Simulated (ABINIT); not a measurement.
**BeSe (F-43m): the LO frequency by hand**

Aim: work out the LO frequency and the static dielectric constant of BeSe (F-43m) from one linear-response run, then check them.

Program: ABINIT 10.8.3. Level of theory: DFT LDA, scalar-relativistic, plane waves, HGH norm-conserving pseudopotentials. Results are calculated unless marked as measured.

The database entry behind the starting cell differs from later determinations by our own check (about 1.3 % short), so it need not match the best structure at ambient conditions.

## (1) The relaxed structure

The structure is cubic, space group F-43m (No. 216). Conventional cell: a = 5.061 Å, b = 5.061 Å, c = 5.061 Å, α = 90.00°, β = 90.00°, γ = 90.00°. Nearest to Be lie 4 Se at 2.19 Å. Nearest to Se lie 4 Be at 2.19 Å. Farther neighbours and most contacts between anions are not listed.

Structure file:

```cif
data_structure
_symmetry_space_group_name_H-M 'P 1'
_symmetry_Int_Tables_number 1
_cell_length_a 3.5785
_cell_length_b 3.5785
_cell_length_c 3.5785
_cell_angle_alpha 60.000
_cell_angle_beta 60.000
_cell_angle_gamma 60.000
_cell_volume 32.40
loop_
_atom_site_label
_atom_site_type_symbol
_atom_site_fract_x
_atom_site_fract_y
_atom_site_fract_z
_atom_site_occupancy
Be1 Be 0.00000 0.00000 0.00000 1
Se2 Se 0.25000 0.25000 0.25000 1
```

This is the cell after its relaxation at this level of theory, not the database cell from which that began.

## (2) What the response run gave

A linear-response run on the relaxed cell, with the response to an electric field; only its zone-centre results are used. Cutoff 40 Ha, k mesh 8×8×8.

Numbers of over 12 decimals in the logs are rounded to 6 here.

The program printed:

```text
[banners, grids, parts of the stress and lines that vanish by symmetry left out]
- input  file    -> dfpt_gamma.abi
- output file    -> dfpt_gamma.abo
- root for input  files -> dfpt_gammai
[...]
DATASET    1 : space group F-4 3 m (#216); Bravais cF (face-center cubic)
[...]
nfft =       64000          nkpt =         260
[...]
DATASET    2 : space group F-4 3 m (#216); Bravais cF (face-center cubic)
[...]
nfft =       64000          nkpt =         260
[...]
DATASET    3 : space group F-4 3 m (#216); Bravais cF (face-center cubic)
[...]
mpw =        2685          nfft =       64000          nkpt =         260
[...]
== DATASET  1 ==================================================================
[...]
cutoff_energies: {ecut:  40.0, pawecutdg:  -1.0, }
[...]
Exchange-correlation functional for the present dataset will be:
  LDA: Perdew-Wang 92 LSD fit to Ceperley-Alder data - ixc=7
[...]
- 34.00000   6.00000     10605                znucl, zion, pspdat
[...]
Perturbation : derivative vs k along direction   1
[...]
-ETOT  1  -10.676917451549     -1.068E+01 7.863E-02 0.000E+00
 ETOT  2  -10.681409555288     -4.492E-03 1.204E-04 0.000E+00
 ETOT  3  -10.681413368753     -3.813E-06 2.032E-07 0.000E+00
 ETOT  4  -10.681413374421     -5.668E-09 7.763E-10 0.000E+00
 ETOT  5  -10.681413374433     -1.178E-11 2.460E-12 0.000E+00
[...]
At SCF step    9   max residual=  9.95E-21 < tolwfr=  1.00E-20 =>converged.
[...]
Perturbation : derivative vs k along direction   2
[...]
-ETOT  1  -10.676927925137     -1.068E+01 8.017E-02 0.000E+00
[...]
At SCF step    9   max residual=  9.95E-21 < tolwfr=  1.00E-20 =>converged.
[...]
Perturbation : derivative vs k along direction   3
[...]
-ETOT  1  -10.676917450652     -1.068E+01 7.863E-02 0.000E+00
[...]
At SCF step    9   max residual=  9.95E-21 < tolwfr=  1.00E-20 =>converged.
[...]
1        1       2.4849999665    0.0000000000
     1        2      -1.2424999832    0.0000000000
     1        3      -1.2424999833   -0.0000000000
     2        1      -1.2424999832    0.0000000000
     2        2       2.4849999665   -0.0000000000
     2        3       1.2424999833   -0.0000000000
     3        1      -1.2424999833   -0.0000000000
     3        2       1.2424999833   -0.0000000000
     3        3       2.4849999665    0.0000000000
[...]
== DATASET  2 ==================================================================
[...]
1    1   1    4         1.4789862833         0.0000000000
   2    1   1    4        -0.0000000000         0.0000000000
   3    1   1    4         0.0000000000         0.0000000000
   1    2   1    4        -1.4959351486         0.0000000000
   2    2   1    4         0.0000000000         0.0000000000
[...]
Effective charges, in cartesian coordinates,
[...]
2    4   1    2         0.0000000000         0.0000000000
   3    4   1    2         0.0000000000         0.0000000000
   1    4   2    2        -0.0000000000         0.0000000000
   2    4   2    2        -1.4959351495         0.0000000000
   3    4   2    2         0.0000000000         0.0000000000
   1    4   3    2         0.0000000000         0.0000000000
   2    4   3    2         0.0000000000         0.0000000000
   3    4   3    2        -1.4959351495         0.0000000000
  Phonon wavevector (reduced coordinates) :  0.00000  0.00000  0.00000
 Phonon energies in Hartree :
[...]
Phonon frequencies in cm-1    :
-  2.193236E+00  2.193236E+00  2.193236E+00  5.091061E+02  5.091061E+02
-  5.091061E+02
  Phonon at Gamma, with non-analyticity in the
[...]
Phonon energies in Hartree :
[...]
Phonon frequencies in cm-1    :
-  2.193236E+00  2.193236E+00  2.338241E+00  5.091061E+02  5.091061E+02
-  5.706622E+02
  Phonon at Gamma, with non-analyticity in the
[...]
Phonon energies in Hartree :
[...]
Phonon frequencies in cm-1    :
-  2.193236E+00  2.193236E+00  2.338241E+00  5.091061E+02  5.091061E+02
-  5.706622E+02
  Phonon at Gamma, with non-analyticity in the
[...]
Phonon energies in Hartree :
[...]
Phonon frequencies in cm-1    :
-  2.193236E+00  2.193236E+00  2.338241E+00  5.091061E+02  5.091061E+02
-  5.706622E+02
[...]
== DATASET  3 ==================================================================
[...]
cutoff_energies: {ecut:  40.0, pawecutdg:  -1.0, }
[...]
Exchange-correlation functional for the present dataset will be:
  LDA: Perdew-Wang 92 LSD fit to Ceperley-Alder data - ixc=7
[...]
j1 : displacement of atom   1 along direction   1
[...]
j1 : displacement of atom   2 along direction   1
[...]
j2 : displacement of atom   1 along direction   1
[...]
j2 : displacement of atom   2 along direction   1
[...]
j2 : displacement of atom   1 along direction   1
[...]
j2 : displacement of atom   2 along direction   1
[...]
1          1        0.000000001       -0.000000000       -0.000000000
[...]
1          2       -0.000000000       -0.000000000        0.068994084
[...]
1          3       -0.000000000        0.068994085        0.000000000
[...]
2          1       -0.000000001        0.000000000        0.000000000
[...]
2          2       -0.000000000       -0.000000000       -0.068073730
[...]
2          3       -0.000000000       -0.068073730       -0.000000000
[...]
strten2     0.0000000000E+00  0.0000000000E+00  0.0000000000E+00
           strten3     0.0000000000E+00  0.0000000000E+00  0.0000000000E+00
================================================================================
```

| quantity | value |
| --- | --- |
| cell volume Ω (Å³) | 32.403 |
| mass of Be (u) | 9.012 |
| mass of Se (u) | 78.971 |
| Born charge of Be, raw (e) | 1.479 |
| Born charge of Se, raw (e) | -1.496 |
| ε∞ | 6.193 |
| ω(TO) after the sum rule (cm⁻¹) | 509.1 |

## (3) The calculation

The charges must sum to zero over the cell; taking off their mean, -0.008 e, leaves Z* = 1.487 e on Be. In the polar mode Be moves against Se, so the reduced mass is μ = 9.01 × 78.97 / 87.98 = 8.089 u.

A longitudinal wave builds up a field that adds to the restoring force: ω(LO)² = ω(TO)² + 4π Z*² / (μ Ω ε∞), in Hartree atomic units. With μ = 14745 electron masses and Ω = 218.66 bohr³ the second term is 1.3924e-06 Ha², or 67070 cm⁻² (1 Ha = 219474.6 cm⁻¹).

So ω(LO) = √(259152 + 67070) = 571.2 cm⁻¹, and by the Lyddane-Sachs-Teller relation ε₀ = ε∞ (ω(LO)/ω(TO))² = 7.80.

## (4) Check against the program

The analysis program adds the same non-analytic term to the full matrix.

The program printed:

```text
[banners, grids, parts of the stress and lines that vanish by symmetry left out]
-outvars_anaddb: echo values of input variables ----------------------

 Flags :
[...]
Dielectric Tensor and Effective Charges
[...]
Effective charge tensors after
[...]
1          1        0.000000001       -0.000000000       -0.000000000
[...]
1          2       -0.000000000        0.000000000        0.068533907
[...]
1          3       -0.000000000        0.068533908        0.000000000
[...]
2          1       -0.000000001        0.000000000        0.000000000
[...]
2          2       -0.000000000       -0.000000000       -0.068533907
[...]
2          3       -0.000000000       -0.068533908       -0.000000000
[...]
Phonon wavevector (reduced coordinates) :  0.00000  0.00000  0.00000
 Phonon energies in Hartree :
[...]
Phonon energies in meV     :
-  0.000000E+00  0.000000E+00  0.000000E+00  6.311610E+01  6.311610E+01
-  6.311610E+01
 Phonon frequencies in cm-1    :
-  0.000000E+00  0.000000E+00  0.000000E+00  5.090657E+02  5.090657E+02
-  5.090657E+02
 Phonon frequencies in Thz     :
-  0.000000E+00  0.000000E+00  0.000000E+00  1.526140E+01  1.526140E+01
-  1.526140E+01
 Phonon energies in Kelvin  :
-  0.000000E+00  0.000000E+00  0.000000E+00  7.324319E+02  7.324319E+02
-  7.324319E+02
[...]
-  1  0.00000000E+00  0.00000000E+00 -2.49716515E-03
-     0.00000000E+00  0.00000000E+00  0.00000000E+00
-  2  0.00000000E+00  0.00000000E+00 -2.49716516E-03
-     0.00000000E+00  0.00000000E+00  0.00000000E+00
[...]
-  1  0.00000000E+00 -2.49716515E-03  0.00000000E+00
-     0.00000000E+00  0.00000000E+00  0.00000000E+00
-  2  0.00000000E+00 -2.49716516E-03  0.00000000E+00
-     0.00000000E+00  0.00000000E+00  0.00000000E+00
[...]
-  1  2.49716515E-03  0.00000000E+00  0.00000000E+00
-     0.00000000E+00  0.00000000E+00  0.00000000E+00
-  2  2.49716516E-03  0.00000000E+00  0.00000000E+00
-     0.00000000E+00  0.00000000E+00  0.00000000E+00
[...]
-  1  0.00000000E+00  0.00000000E+00  7.39155581E-03
-     0.00000000E+00  0.00000000E+00  0.00000000E+00
-  2  0.00000000E+00  0.00000000E+00 -8.43642931E-04
-     0.00000000E+00  0.00000000E+00  0.00000000E+00
[...]
-  1  0.00000000E+00 -7.39155581E-03  0.00000000E+00
-     0.00000000E+00  0.00000000E+00  0.00000000E+00
-  2  0.00000000E+00  8.43642931E-04  0.00000000E+00
-     0.00000000E+00  0.00000000E+00  0.00000000E+00
[...]
-  1  7.39155581E-03  0.00000000E+00  0.00000000E+00
-     0.00000000E+00  0.00000000E+00  0.00000000E+00
-  2 -8.43642931E-04  0.00000000E+00  0.00000000E+00
[...]
-  7.081445E+01
 Phonon frequencies in cm-1    :
-  0.000000E+00  0.000000E+00  0.000000E+00  5.090657E+02  5.090657E+02
-  5.711570E+02
 Phonon frequencies in Thz     :
-  0.000000E+00  0.000000E+00  0.000000E+00  1.526140E+01  1.526140E+01
-  1.712286E+01
 Phonon energies in Kelvin  :
-  0.000000E+00  0.000000E+00  0.000000E+00  7.324319E+02  7.324319E+02
-  8.217675E+02
[...]
-  1  0.00000000E+00  0.00000000E+00  2.49716515E-03
[...]
-  2  0.00000000E+00  0.00000000E+00  2.49716516E-03
[...]
Phonon at Gamma, with non-analyticity in the
[...]
Phonon energies in Hartree :
[...]
Phonon energies in meV     :
-  0.000000E+00  0.000000E+00  0.000000E+00  6.311610E+01  6.311610E+01
-  7.081445E+01
 Phonon frequencies in cm-1    :
-  0.000000E+00  0.000000E+00  0.000000E+00  5.090657E+02  5.090657E+02
-  5.711570E+02
 Phonon frequencies in Thz     :
-  0.000000E+00  0.000000E+00  0.000000E+00  1.526140E+01  1.526140E+01
-  1.712286E+01
 Phonon energies in Kelvin  :
-  0.000000E+00  0.000000E+00  0.000000E+00  7.324319E+02  7.324319E+02
-  8.217675E+02
[...]
Phonon at Gamma, with non-analyticity in the
[...]
Phonon energies in Hartree :
[...]
Phonon energies in meV     :
-  0.000000E+00  0.000000E+00  0.000000E+00  6.311610E+01  6.311610E+01
-  7.081445E+01
 Phonon frequencies in cm-1    :
-  0.000000E+00  0.000000E+00  0.000000E+00  5.090657E+02  5.090657E+02
-  5.711570E+02
 Phonon frequencies in Thz     :
-  0.000000E+00  0.000000E+00  0.000000E+00  1.526140E+01  1.526140E+01
-  1.712286E+01
 Phonon energies in Kelvin  :
-  0.000000E+00  0.000000E+00  0.000000E+00  7.324319E+02  7.324319E+02
-  8.217675E+02
[...]
-  1  0.00000000E+00  2.49716514E-03  0.00000000E+00
[...]
-  2  0.00000000E+00  2.49716515E-03  0.00000000E+00
[...]
-  1  2.49716514E-03  0.00000000E+00  0.00000000E+00
[...]
-  2  2.49716516E-03  0.00000000E+00  0.00000000E+00
[...]
-  1  1.23816806E-03  4.49635863E-03 -5.73452668E-03
[...]
-  2 -1.41319602E-04 -5.13196581E-04  6.54516184E-04
[...]
-  1  5.90680438E-03 -4.02568718E-03 -1.88111720E-03
[...]
-  2 -6.74179279E-04  4.59476005E-04  2.14703274E-04
[...]
-         0.000000000       0.000000000      -0.000000000
-         0.000000000      -0.000000000      -0.000000000
[...]
-         0.000000000      -0.006474839       0.005076827
-        -0.006474839      -0.000000000       0.001398012
-         0.005076827       0.001398012       0.000000000
[...]
-         0.000000000      -0.002123965      -0.004545393
-        -0.002123965       0.000000000       0.006669358
-        -0.004545393       0.006669358       0.000000000
[...]
Direction                     Dielectric constant
[...]
0.00000   0.00000   1.00000      7.79581051
   1.00000   1.00000   1.00000      7.79581051
-
```

| quantity | by hand | program |
| --- | --- | --- |
| ω(LO) (cm⁻¹) | 571.2 | 571.2 |
| ε₀ | 7.80 | 7.80 |

## (5) Summary of results

```json
{
  "TO mode": "509.1 cm⁻¹",
  "LO mode": "571.2 cm⁻¹",
  "static dielectric constant": "7.796"
}
```

The LO mode of BeSe (F-43m) lies at 571 cm⁻¹, 62 cm⁻¹ above the TO mode; the formula meets the program within 0.1 cm⁻¹, as it must for a cubic crystal with one polar mode. ω(LO)² − ω(TO)² goes with Z*²/ε∞: an error of 5 % in ε∞ would move the LO mode by 2.8 cm⁻¹, and semilocal functionals tend to overestimate ε∞. The raw charges miss their sum by 0.017 e, a sign that the k mesh is short for the field response, so ε∞ may be some per cent too high. These are harmonic values at zero temperature, at the volume of this functional, for the structure held cubic; stability elsewhere in the zone is no part of this calculation.

Measured cost of this study's runs, whether or not they are used above (ABINIT, LDA, BeSe, 2 atoms, k-mesh 8×8×8, cutoff 40 Ha), on shared hosts:

| run | hardware | wall time |
| --- | --- | --- |
| single point | 2 MPI ranks of AMD EPYC 9R45 (Zen 5) | 5 s |
| zone-centre linear response | 2 MPI ranks of AMD EPYC 9R45 (Zen 5) | 4.1 min |
| zone-centre analysis | 1 thread of AMD EPYC 9R45 (Zen 5) | 1.3 s |

Each time is that of one step. Some steps read the files of earlier runs, which need not all be listed here.

[Host names and launcher messages were left out of these logs when they were recorded.]

[Logs are printed without paths, hosts, clocks, repeated set-up lines and the standing remarks that a program may print on its own settings, such as how far it seeks lower states.]

[Hosts, paths, dates, database ids (printed as entryN), source tags and the programs' standing remarks are cut or masked in the printed files.]
